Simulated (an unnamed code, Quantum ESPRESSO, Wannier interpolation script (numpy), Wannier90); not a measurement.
# VAu4: Hall conductivities by two programs, part 2 of 3

The same cell of VAu4 goes through two programs. Which numbers are robust?

unnamed code, and Quantum ESPRESSO with Wannier90; PBE, plane waves, spinors with spin–orbit coupling; Wannier interpolation.

So far. Step 4 (Interpolation on dense meshes): On the meshes from coarse to fine the spin Hall component z:xy at 300 K reads 456, 453 and 451 (hbar/e) S/cm. The last step changes it by under 1 %, so at the Fermi energy the sum has settled for this model.

**5. SCF on spinors, Quantum ESPRESSO**

Level of this step: PBE plane-wave DFT on spinors with spin-orbit coupling, PseudoDojo norm-conserving fully relativistic potentials (Quantum ESPRESSO).

The second program starts from the same cell and the same pattern of moments (typed as fractions of the valence charge, somewhat larger).

Starting order: parallel moments, majority spin along (0.00, 0.00, 1.00).

Contents of scf.in:

```
&control
  calculation = 'scf', prefix = 'w', outdir = './tmp', pseudo_dir = './pseudo'
/
&system
  ibrav = 0, nat = 5, ntyp = 2
  ecutwfc = 71
  occupations = 'smearing', smearing = 'fd', degauss = 0.003675
  nbnd = 133
  noncolin = .true., lspinorb = .true.
  starting_magnetization(1) = 0.173, angle1(1) = 0.0000, angle2(1) = 0.0000
/
&electrons
  conv_thr = 1e-09, mixing_beta = 0.4, mixing_mode = 'plain', electron_maxstep = 100
/
CELL_PARAMETERS angstrom
 -3.24552517 3.24552517 2.01502802
 3.24552517 -3.24552517 2.01502802
 3.24552517 3.24552517 -2.01502802
ATOMIC_SPECIES
 V 1.0 V.upf
 Au 1.0 Au.upf
ATOMIC_POSITIONS crystal
 V 0.00000000 0.00000000 0.00000000
 Au 0.60341642 0.20474355 0.80815997
 Au 0.39658358 0.79525645 0.19184003
 Au 0.20474355 0.39658358 0.60132713
 Au 0.79525645 0.60341642 0.39867287
K_POINTS automatic
 6 6 6 0 0 0
```

The run is started by

```bash
OMP_NUM_THREADS=1 mpirun -n 8 pw.x -nk 8 -in scf.in > scf.out
```

What it wrote:

```text
[excerpt: banner, timings and solver notes left out]
Program PWSCF v.7.5 starts
     bravais-lattice index     =            0
     lattice parameter (alat)  =       9.4726  a.u.
     unit-cell volume          =     572.9380 (a.u.)^3
     number of atoms/cell      =            5
     number of atomic types    =            2
     number of electrons       =        89.00
     number of Kohn-Sham states=          133
[...]
Called by *egterg:
     Called by h_psi:
     General routines
     Parallel routines
=------------------------------------------------------------------------------=
   JOB DONE.
=------------------------------------------------------------------------------=
=------------------------------------------------------------------------------=
   JOB DONE.
=------------------------------------------------------------------------------=
[key lines of the parts left out:]
total magnetization       =    -0.00     0.00     1.97 Bohr mag/cell
!    total energy              =   -1329.24807459 Ry
the Fermi energy is    19.4937 ev
convergence has been achieved in  21 iterations
```

Numbers from this step:

```yaml
fermi_energy: 19.49 eV
magnetization: 0, 0, 1.97 μB
absolute_magnetization: 2.28 μB
```

The run ends ferromagnetic, in the typed pattern.

**6. States on the Wannier mesh**

This interface needs every point of a uniform mesh, without symmetry, and many empty states for the outer window.

Contents of nscf.in:

```
&control
  calculation = 'nscf', prefix = 'w', outdir = './tmp', pseudo_dir = './pseudo', verbosity = 'low'
/
&system
  ibrav = 0, nat = 5, ntyp = 2
  ecutwfc = 71
  occupations = 'smearing', smearing = 'fd', degauss = 0.003675
  nbnd = 222
  noncolin = .true., lspinorb = .true.
  starting_magnetization(1) = 0.173, angle1(1) = 0.0000, angle2(1) = 0.0000
  nosym = .true., noinv = .true.
/
&electrons
  conv_thr = 1e-09, mixing_beta = 0.4, mixing_mode = 'plain', electron_maxstep = 100, diago_full_acc = .true.
/
CELL_PARAMETERS angstrom
 -3.24552517 3.24552517 2.01502802
 3.24552517 -3.24552517 2.01502802
 3.24552517 3.24552517 -2.01502802
ATOMIC_SPECIES
 V 1.0 V.upf
 Au 1.0 Au.upf
ATOMIC_POSITIONS crystal
 V 0.00000000 0.00000000 0.00000000
 Au 0.60341642 0.20474355 0.80815997
 Au 0.39658358 0.79525645 0.19184003
 Au 0.20474355 0.39658358 0.60132713
 Au 0.79525645 0.60341642 0.39867287
K_POINTS crystal
64
 0.0000000000 0.0000000000 0.0000000000 0.01562500
 0.0000000000 0.0000000000 0.2500000000 0.01562500
 0.0000000000 0.0000000000 0.5000000000 0.01562500
 ... (the rest of the uniform mesh)
```

The run is started by

```bash
OMP_NUM_THREADS=1 mpirun -n 8 pw.x -nk 8 -in nscf.in > nscf.out
```

What it wrote:

```text
[excerpt: banner, timings and solver notes left out]
[banner, memory and clock lines left out]
     bravais-lattice index     =            0
     lattice parameter (alat)  =       9.4726  a.u.
     unit-cell volume          =     572.9380 (a.u.)^3
     number of atoms/cell      =            5
     number of atomic types    =            2
     number of electrons       =        89.00
     number of Kohn-Sham states=          222
     kinetic-energy cutoff     =      71.0000  Ry
     charge density cutoff     =     284.0000  Ry
[...]
51.4351  51.5038  51.6217  51.7177  52.2726  52.4323  52.9309  53.0349
    53.4174  53.5378  54.1612  54.2346  54.3722  54.4568  54.7486  54.9303
    55.2689  55.3508  55.3593  55.4868  55.7346  55.7953  56.4108  56.5974
    58.2478  58.4337  59.3757  59.4521  59.5384  59.5694  59.5913  59.6238
    59.6457  59.6971  60.2711  60.4940  60.7710  60.7827
     the Fermi energy is    19.5092 ev
     (compare with:    19.4937 eV, computed in scf)
     XML data file, pseudopotentials, collected wavefunctions
```

**7. The interface to Wannier90**

Overlaps between neighbouring points give spreads and the position operator; the spin matrices serve the spin current.

Contents of pw2wan.in:

```
&inputpp
  outdir = './tmp', prefix = 'w', seedname = 'w'
  write_mmn = .true., write_amn = .true., write_spn = .true., spn_formatted = .true.
/
```

The run is started by

```bash
OMP_NUM_THREADS=1 mpirun -n 8 pw2wannier90.x -in pw2wan.in > pw2wannier90.out
```

What it wrote:

```text
[excerpt: banner, timings and solver notes left out]
[banner, memory and clock lines left out]
     Reading nscf_save data
     ./tmp/w.save/
     IMPORTANT: XC functional enforced from input :
     Exchange-correlation= PBE
                           (   1   4   3   4   0   0   0)
     Any further DFT definition will be discarded
     Please, verify this is what you really want
     Reading collected, re-writing distributed wavefunctions
      Spin CASE ( non-collinear )
  Wannier mode is: standalone
  -----------------
  *** Reading nnkp
  -----------------
[...]
0.000000    0.000000    0.000000  1  1  1    1.000000
[... cut ...]
  *** Compute  A projections
  Number of local k points =       64
  AMN calculated
  ---------------
  *** Compute  M
  ---------------
  Number of local k points =       64
  MMN calculated
  ------------------
  *** Compute  Spin
  ------------------
  Number of local k points =       64
  SPIN calculated
  *** Orbital terms are not computed
  *** SHC terms are not computed
  ----------------
  *** Write bands
  ----------------
  *** Plot info is not printed
  *** Parity info is not printed
  ------------
  *** Stop pp
  ------------
     Internal routines:
     Internal routines:
```

**8. Wannier90**

The subspace is chosen for smoothness across the zone with the frozen states kept; with no localisation steps the functions are the projections of the trial orbitals on that subspace.

Contents of w.win:

```
num_wann = 90
num_bands = 182
exclude_bands = 1-40
dis_win_max = 58.71
dis_froz_max = 22.49
dis_num_iter = 100
dis_conv_tol = 1e-7
dis_mix_ratio = 0.8
num_iter = 0
conv_tol = 1e-6
conv_window = 4
num_print_cycles = 50
guiding_centres = true
spinors = true
spn_formatted = true
write_u_matrices = true
begin projections
f=0.000000,0.000000,0.000000:s;p;d
f=0.603416,0.204744,0.808160:s;p;d
f=0.396584,0.795256,0.191840:s;p;d
f=0.204744,0.396584,0.601327:s;p;d
f=0.795256,0.603416,0.398673:s;p;d
end projections
begin unit_cell_cart
ang
 -3.24552517 3.24552517 2.01502802
 3.24552517 -3.24552517 2.01502802
 3.24552517 3.24552517 -2.01502802
end unit_cell_cart
begin atoms_frac
V 0.00000000 0.00000000 0.00000000
Au 0.60341642 0.20474355 0.80815997
Au 0.39658358 0.79525645 0.19184003
Au 0.20474355 0.39658358 0.60132713
Au 0.79525645 0.60341642 0.39867287
end atoms_frac
mp_grid = 4 4 4
begin kpoints
 0.0000000000 0.0000000000 0.0000000000
 0.0000000000 0.0000000000 0.2500000000
 0.0000000000 0.0000000000 0.5000000000
 ... (the rest of the uniform mesh)
end kpoints
```

The run is started by

```bash
OMP_NUM_THREADS=1 mpirun -n 8 wannier90.x w > wannier90.out
```

What it wrote:

```text
[excerpt: banners, tables of k-points and intermediate centres left out]
                                    SYSTEM
                                    ------
                              Lattice Vectors (Ang)
                    a_1    -3.245525   3.245525   2.015028
                    a_2     3.245525  -3.245525   2.015028
                    a_3     3.245525   3.245525  -2.015028
                   Unit Cell Volume:      84.90066  (Ang^3)
                        Reciprocal-Space Vectors (Ang^-1)
                    b_1    -0.000000   0.967977   1.559081
[...]
 All done: wannier90 exiting
```

Numbers from this step:

| Item | Value |
| --- | --- |
| gauge-invariant spread | 68.42 Å² |
| diagonal spread | 7.56e-4 Å² |
| off-diagonal spread | 50.07 Å² |
| total spread | 118.5 Å² |

Interpolated by postw90 (geninterp) along a path through the zone, the model misses the run's bands near the Fermi energy by 5.8 meV r.m.s. (42 meV at most).

[end of part 2 of 3]

[Logs and program files are shortened in this print: banners, set-up blocks, solver, clock and traceback lines can be left out without a mark of their own.]

[Logs are printed without paths, hosts, clocks, repeated set-up lines and the standing remarks that a program may print on its own settings, such as how far it seeks lower states.]

[Hosts, paths, dates, database ids (printed as entryN), source tags and the programs' standing remarks are cut or masked in the printed files.]

[Where a cell is said to come from a database of computed structures, the database is the Materials Project.]

[Lattice constants of own cells that a recipe calls measured were typed without a cited source.]
